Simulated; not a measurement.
Planning a run of the program on TiS3 (P2_1/m). The input:

```yaml
crystal:
  lattice:
    - [4.9476, 0.0, 0.0]
    - [0.0, 3.3787, 0.0]
    - [-1.159538379, 0.0, 8.6707107643]
  atoms:
    - { symbol: Ti, position: [0.2852299356, 0.25, 0.1516357498] }
    - { symbol: Ti, position: [0.7147700644, 0.75, 0.8483642502] }
    - { symbol: S, position: [0.468430144, 0.25, 0.6801670233] }
    - { symbol: S, position: [0.531569856, 0.75, 0.3198329767] }
    - { symbol: S, position: [0.7620382853, 0.25, 0.0510614882] }
    - { symbol: S, position: [0.2379617147, 0.75, 0.9489385118] }
    - { symbol: S, position: [0.8812098742, 0.25, 0.6794842899] }
    - { symbol: S, position: [0.1187901258, 0.75, 0.3205157101] }
kpoints:
  mp_grid: { grid: [4, 4, 2] }
  band_path:
    path:
      - [0.0, 0.0, 0.0]
      - [0.0, 0.5, 0.0]
      - [0.0, 0.5, 0.5]
      - [0.0, 0.0, 0.5]
      - [-0.5, 0.0, 0.5]
      - [-0.5, 0.5, 0.5]
      - [-0.5, 0.5, 0.0]
      - [-0.5, 0.0, 0.0]
    npoints: 1
hamiltonian:
  xc: hse06
scf:
  occupations: { method: fixed }
  n_extra_bands: 6
output:
  eigenvalues: true
  write_density: true
  write_potential: true
  elf: true
  volumetric_format: npy
```

The database entry behind the starting cell differs from later determinations by our own check (axes up to 0.6 % short), so it need not match the best structure at ambient conditions.

```sh
dft run input.yaml --threads 3 --pin off --max-ram 92160MiB --backend cuda --events-out ev --progress --plain --runs-dir out --devices 1 --max-vram 13GiB
```

Q: How long will it take on 1 × NVIDIA H100 80GB HBM3 (shared by 6 runs) with 3 threads of AMD EPYC 7R13 (Zen 3), shared host, and how much memory?

It took 25 s; on shared hardware allow 13 s to 50 s. Peak host memory was 1.4 GiB. The sizes that set the cost: 2841 plane waves a state, 18 irreducible k points and 23 SCF cycles.

Exact exchange couples every pair of k points and filled bands, so it costs far more than a semilocal run.

[Paths, hosts, dates, memory and timing lines, banners, echoed tables and standing remarks are left out of the program output.]

[Logs are printed without paths, hosts, clocks, repeated set-up lines and the standing remarks that a program may print on its own settings, such as how far it seeks lower states.]

[Runs of the session that timed out or met a known fault of the program may be left out.]

[Cells called generated may have been cut or substituted from an entry of the Crystallography Open Database or the Materials Project.]

[Hosts, paths, dates, database ids (printed as entryN), source tags and the programs' standing remarks are cut or masked in the printed files.]
